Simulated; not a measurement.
# SiC (F-43m): I_C, q = −1, part 2 of 2

One charge state (−1) of a substitutional impurity in SiC (F-43m), run in a cell of 54 host atoms with 1 C taken out and 1 I put in.

Plane-wave PAW DFT, r2SCAN; relaxation and single points of a defect supercell at fixed charge in a uniform background.

So far. Step 2 (Relaxing the atoms, r2SCAN): Among the atoms that came to bonding distance: Si29–Si7 2.48 Å (from 3.08); Si29–Si19 2.48 Å (from 3.08); Si29–Si25 2.53 Å (from 3.08).

**3. Single point**

Level of this step: plane-wave PAW DFT, r2SCAN; single point of a charged defect supercell on the structure relaxed with r2SCAN; PAW set soft_1.

This run also reports how far each state near the gap is spread.

qm1.point/input.yaml reads:

```yaml
crystal:
  checkpoint: "../qm1.relax.run"
  host: checkpoint
total_charge: -1
basis:
  ecutwfc: 500
  xc_grid: 2
hamiltonian:
  xc: r2scan
  pseudopotentials: { kind: paw, paw: { folder: soft_1 } }
kpoints:
  mp_grid: { grid: [2, 2, 2], shift: [0.5, 0.5, 0.5] }
scf:
  occupations: { method: fixed }
  max_iter: 80
output:
  forces: true
  eigenvalues: true
  charged_corrections:
    epsilon: 7.06
    static_epsilon: 10.43
    defect_position: [0.416667, 0.416667, 0.416667]
  eigenstates: { localisation: true }
  populations: true
  band_densities: [{ bands: [v1, v1] }, { bands: [c1, c1] }]
  write_density: true
  write_potential: true
  volumetric_format: npy
checkpoint:
  read: "../qm1.relax.run"
  write: "../qm1.point.run"
  compress: false
  write_wavefunctions: false
  write_every: 100000
```

On the command line:

```sh
> dft run input.yaml --threads 4 --pin off --max-ram 7536MiB --backend cpu --events-out ev --progress --plain --runs-dir out
```

Numbers of over 12 decimals in the logs are rounded to 6 here.

The log of the run:

```text
[...]
crystal.checkpoint: the structure is that of <dir>, a `relax` run, at its step 15: its result, under r2scan at a charge of -1 e; 54 atoms read, 0 with a starting moment; crystal.structure_sha256 for this input is
[...]
Crystal: 54 atoms, lattice volume = 558.142 Å³
Basis set: ecut = 500 eV, 14163 PW (Γ), exchange–correlation on 144×144×144 points (8 copies of the dense FFT grid, shifted against one another)
Bands: 169, of which v1, the nominal top of the filled ones, is band 115 counted from 1 (114 counted from 0)
Symmetry: 1 space group operations
[...]
k-points: 4 of 8 (time reversal used)
[...]
SCF iter   1: F=—  HF=-31319.523993 eV  |F-HF|=—  |Δ(HF+E_count)|=         —  Δρ=7.40e-7  dr2=2.59e-9  dr2_τ=1.25e-10  ethr=3.57e-12  ⟨swp⟩=3.0  Hψ=1588  notcnv=0
[...]
SCF iter   2: F=-31319.523993 eV  HF=-31319.523993 eV  |F-HF|=6.69e-10  |Δ(HF+E_count)|=   1.12e-9  Δρ=4.78e-7  dr2=1.07e-9  dr2_τ=1.53e-11  ethr=1.13e-12  ⟨swp⟩=7.0  Hψ=3214  notcnv=0
SCF 1 converged in 2 iterations: F = -31319.523993 eV  dr2 = 1.07e-9
[...]
SCF converged after 2 iterations
Free energy (F): -31319.523993 eV
[...]
Internal energy: -31319.523993 eV  (E = F + TS)
E sigma→0 (E₀):  -31319.523993 eV
Fermi energy:    12.241489 eV
[...]
--- Forces (eV/Å), atoms counted from 1 ---
  atom   1  Si     0.00203820     0.00175250     0.00461184
  atom   2  C      0.00039907     0.00140909    -0.00257821
  [... 7 atoms left out ...]
  atom  10  C     -0.00198146    -0.00269455    -0.00245993
  [... 1 atom left out ...]
  atom  12  C     -0.00412118    -0.00347764     0.00486700
  [... 3 atoms left out ...]
  atom  16  C      0.00366066    -0.00028500     0.00096493
  [... 7 atoms left out ...]
  atom  24  C     -0.00308504    -0.00339738     0.00427176
  [... 2 atoms left out ...]
  atom  27  Si     0.00037654     0.00041876    -0.00594161
  atom  28  I      0.00693901     0.00569877    -0.00687265
  atom  29  Si    -0.00134075    -0.00117043    -0.00090112
  [... 3 atoms left out ...]
  atom  33  Si    -0.00178888    -0.00511636    -0.00268783
  [... 6 atoms left out ...]
  atom  40  C     -0.00032595     0.00359990    -0.00443678
  [... 4 atoms left out ...]
  atom  45  Si    -0.00486792    -0.00212299    -0.00112728
  [... 9 atoms left out ...]
  max |Σ_I F_I| component: 3.40e-3 eV/Å
--- Charged-cell corrections in eV (Makov–Payne, q = -1.000 e, ε = 7.060 of the electrons, 10.430 with the ions) ---
[...]
E_corr1          = +0.357746  (monopole, q²α_M/2εL)
  F Makov-Payne    = n/a  (the rows are of the electrons' constant alone; dft place-levels tells what screens the charge)
[...]
--- Band table (eV) ---
[...]
[... further k-points left out ...]
--- Löwdin populations: 54 sites ---
  site symbol       q [e]
     0     Si      2.9661
     1      C      4.9903
  [... 7 atoms left out ...]
     9      C      5.0145
  [... 1 atom left out ...]
    11      C      5.0115
  [... 3 atoms left out ...]
    15      C      4.9942
  [... 7 atoms left out ...]
    23      C      5.0116
  [... 2 atoms left out ...]
    26     Si      3.2766
    27      I     16.3487
    28     Si      3.2564
  [... 3 atoms left out ...]
    32     Si      3.1028
  [... 6 atoms left out ...]
    39      C      4.9942
  [... 4 atoms left out ...]
    44     Si      3.1027
  [... 9 atoms left out ...]
  spilling = 0.011888 (of n_electrons = 230.000000)
--- Band densities, each state counted as filled ---
  window                                       electrons  max residual (eV)  cut levels
  bands: [v1, v1]                               2.000000             2.4e-9           0
  bands: [c1, c1]                               2.000000             5.8e-5           0
```

Run time: 26 s. Hardware: 4 threads of Arm Neoverse V1, shared host; peak memory 2.5 GiB; 1.7 min of CPU time.

States next to the filling edge at the first k-point, on the run's own zero (eigenstates.tsv). The participation number counts the atoms that a state is spread over, of 54; bands count from 0.

| spin | band | energy (eV) | occupation | participation | largest share on | share |
| --- | --- | --- | --- | --- | --- | --- |
| both | 109 | 9.382 | 2.00 | 17.8 | I28 | 0.12 |
| both | 110 | 9.434 | 2.00 | 36.1 | I28 | 0.05 |
| both | 111 | 9.863 | 2.00 | 37.5 | I28 | 0.05 |
| both | 112 | 9.950 | 2.00 | 24.1 | I28 | 0.11 |
| both | 113 | 11.328 | 2.00 | 24.1 | Si27 | 0.11 |
| both | 114 | 11.819 | 2.00 | 24.8 | Si29 | 0.12 |
| both | 115 | 12.511 | 0.00 | 36.6 | Si33 | 0.06 |
| both | 116 | 12.754 | 0.00 | 33.9 | Si45 | 0.08 |
| both | 117 | 13.231 | 0.00 | 45.2 | Si5 | 0.04 |
| both | 118 | 13.319 | 0.00 | 41.4 | I28 | 0.05 |
| both | 119 | 13.434 | 0.00 | 46.9 | Si1 | 0.03 |

Under r2SCAN at the first k-point of a 2×2×2 shifted mesh, the highest filled state is spread over 25 of 54 atoms, and the lowest empty one, 0.69 eV above it, is spread over 37 of 54 atoms.

Valence electrons by atom (Löwdin), nearest atoms first, with the excess over far atoms of the same element, which can also hold differences between inequivalent host sites (the log counts sites from 0):

```
atom  distance from the centre (Å)  electrons  excess
 I28                          0.11     16.349       -
Si33                          2.30      3.103   0.129
Si45                          2.31      3.103   0.129
Si29                          2.59      3.256   0.282
Si27                          2.62      3.277   0.303
 C16                          3.11      4.994   0.004
 C40                          3.12      4.994   0.004
 C12                          3.12      5.012   0.022
```

Smooth density of the highest filled band in the ac plane at fractional y = 0.417, through the centre, with atoms of C and I within 0.45 Å of it.

Values in units of 1e-2 Å⁻³, 13 rows by 16 columns, each cell a mean:
```
0.7 0.4 0.3 0.6 0.8 0.6 0.3 0.2 0.3 0.5 0.3 0.1 0.1 0.1 0.1 0.5
1.2 0.5 0.4 0.5 0.2 0.4 0.4 0.0 0.0 0.0 0.1 0.0 0.0 0.1 0.1 0.5
1.2 3.5 1.0 0.3 0.2 1.0 1.7 0.5 0.2 0.1 0.1 0.3 0.1 0.0 0.1 0.2
1.3 1.6 1.7 0.8 0.6 1.1 2.1 0.9 0.6 0.5 0.1 0.2 0.2 0.1 0.2 0.5
0.8 0.6 0.2 0.4 0.5 0.6 0.6 0.3 0.2 0.5 0.3 0.1 0.1 0.1 0.2 0.5
1.0 0.5 0.2 0.1 0.1 0.3 0.5 0.3 0.1 0.1 0.1 0.1 0.0 0.0 0.1 0.6
1.2 1.0 0.1 0.1 0.2 0.4 1.2 1.2 0.5 0.1 0.2 0.3 0.1 0.1 0.1 0.3
1.7 3.1 1.1 0.3 0.1 0.4 1.1 0.6 0.5 0.3 0.2 0.5 0.9 0.8 0.1 0.5
1.1 2.0 1.7 0.9 0.5 0.4 1.0 0.8 0.4 0.2 0.2 0.1 0.5 0.9 0.4 0.5
0.8 0.4 0.3 0.3 0.6 0.8 0.4 0.6 0.5 0.2 0.2 0.1 0.1 0.1 0.2 0.5
0.7 0.5 0.4 0.6 0.3 1.2 1.3 0.3 0.2 0.1 0.1 0.1 0.1 0.0 0.0 0.2
0.5 2.3 1.9 0.5 0.2 1.1 2.7 0.7 0.2 0.2 0.2 0.4 0.9 0.6 0.1 0.2
0.8 1.5 3.1 1.9 0.8 0.5 1.0 1.0 0.8 0.6 0.2 0.2 0.6 1.0 0.4 0.6
```
Columns run along a (9.2 Å), rows up along c (9.2 Å). Atoms in or near the plane, at fractional coordinates: C at (0.08, 0.08), C at (0.07, 0.42), C at (0.08, 0.75), C at (0.42, 0.07), I at (0.41, 0.42), C at (0.42, 0.75), C at (0.76, 0.08), C at (0.76, 0.42), C at (0.75, 0.75).

Smooth density of the lowest empty band in the ac plane at fractional y = 0.417, through the centre, with atoms of C and I within 0.45 Å of it.

Ten steps, logarithmic in the rise over the least value, from '0' (0.02 × 1e-2 Å⁻³) to '9' (1.78 × 1e-2 Å⁻³), each cell a mean:
```
66653468764554236776556655
44443347764233214665323444
65344435776322202453112224
88744543687422211454212115
89973344699622321465322225
79986345578765432456423335
67787666655787644445543445
66666566653577655544443345
66543455542245556654333235
45543455542123456765222213
45444567642222235776311102
55544578750233214687411103
77653467775244323688522215
89875457777755445688754435
79876556645776567889876543
57776566543566568888875554
55554466544566558886543345
76432245532455447885344346
87632224430244336886256536
89751212432344424787346644
89962233555665544588735544
89963455688887666688874456
89975677689887667889886456
78975678767766567888777656
```
Columns run along a (9.2 Å), rows up along c (9.2 Å). Atoms in or near the plane, at fractional coordinates: C at (0.08, 0.08), C at (0.07, 0.42), C at (0.08, 0.75), C at (0.42, 0.07), I at (0.41, 0.42), C at (0.42, 0.75), C at (0.76, 0.08), C at (0.76, 0.42), C at (0.75, 0.75).

Valence density in the ac plane at fractional y = 0.417, through the centre, with atoms of C and I within 0.45 Å of it. It is the smooth field of the valence electrons, not physical close to the nuclei.

Ten steps, logarithmic in the rise over the least value, from '0' (0 e/Å³) to '9' (13 e/Å³), each cell a mean:
```
22332222222333321122333221
22111112222111122222111122
33210012333100012332100013
44321012344310002344210013
55542112355532012455421013
45554222355553212455543123
45554322345554322345554222
34444322223444322234444322
22322211112222221222332221
22111112221111112222111122
33210012333200012332100013
44320013466420002344310013
55542013689742102355431013
45553112589974212355543123
45554212369985322345554322
34444321236764322234444322
22333321123333322223333221
22211222211121112222211122
33210112222100012232210012
44321012343210002344310013
45542112345431002355431013
45554212355543212355543113
45554322345554322345554222
34444322234554322234544322
```
Columns run along a (9.2 Å), rows up along c (9.2 Å). Atoms in or near the plane, at fractional coordinates: C at (0.08, 0.08), C at (0.07, 0.42), C at (0.08, 0.75), C at (0.42, 0.07), I at (0.41, 0.42), C at (0.42, 0.75), C at (0.76, 0.08), C at (0.76, 0.42), C at (0.75, 0.75).

From the caveats of place-levels on the r2SCAN run of this state at a 2×2×2 shifted mesh, each cut to its opening words:

- charge −1: it parts from the run at its places by a charge that spreads by about 2.1 Å along one vector (1.3 Å or more is wide), by its potential at epsilon 7.06, taken [...]
- charge −1: a band-filling correction moves a carrier to the host's band edge, which changes its energy by -0.654 eV
- charge −1: its alignment with the host at atomic sites is doubtful: the mean over the far sites moves by +0.0909 eV from their farther parts to their nearer, more than [...]

**4. What came out**

* charge: −1
* total moment: none, the run has no spin polarisation
* energy gained in the first finished relaxation of this state as set up: 23.57 eV, from the randomly displaced start
* largest displacement from the ideal sites: 0.73 Å
* neighbours of I28: Si 2.38, Si 2.38, Si 2.54, Si 2.55, C 3.04, C 3.04, C 3.05, C 3.05 Å
* move of I28 off its site: 0.11 Å
* highest filled state at the first k-point: spread over 25 of 54 atoms
* lowest empty state at the first k-point: 0.69 eV above it, spread over 37 of 54 atoms

At charge −1 the cell relaxes by 23.57 eV from its start (a figure that depends in part on that start) in its first finished relaxation; after the last one (r2SCAN) atoms stand up to 0.73 Å from the ideal sites; at the first k-point the highest filled state is spread over 25 of 54 atoms and the lowest empty one lies 0.69 eV above it. place-levels (r2SCAN) holds charge −1 at 0 μB (lowest) and 2 μB (0.08 eV over the lowest), and puts (0/−1) at 1.88 eV (with band filling) (no change of the lowest state) above the valence top, with a gap of 1.71 eV. The energy fell by 23.569 eV from the randomly displaced start; against the sites as typed, Si27 ends farthest off, by 0.73 Å, once the mean shift is taken out. Against a neutral run at the same places, place-levels reads the difference in charge as wide (2.14 Å where it is widest against the cell, wide from 1.31 Å); the carrier so read can be that of either run. Under r2SCAN at a 2×2×2 shifted mesh, the place-levels run that reads this state adds a band-filling term of -0.65 eV, which it does where it finds carriers beyond a band edge of the host. Limits: r2SCAN makes the gap too small and tends to spread out bound carriers; spin–orbit coupling, which can matter with heavy atoms, is left out.

[Logs are printed without paths, hosts, clocks, repeated set-up lines and the standing remarks that a program may print on its own settings, such as how far it seeks lower states.]

[Hosts, paths, dates, database ids (printed as entryN), source tags and the programs' standing remarks are cut or masked in the printed files.]

[A defect's name tells the site on which it was built; relaxed atoms can leave that site.]

[For some hosts the program warned that the k-mesh of the response run may be too coarse for force constants and the static dielectric constant; such warnings are not shown here.]
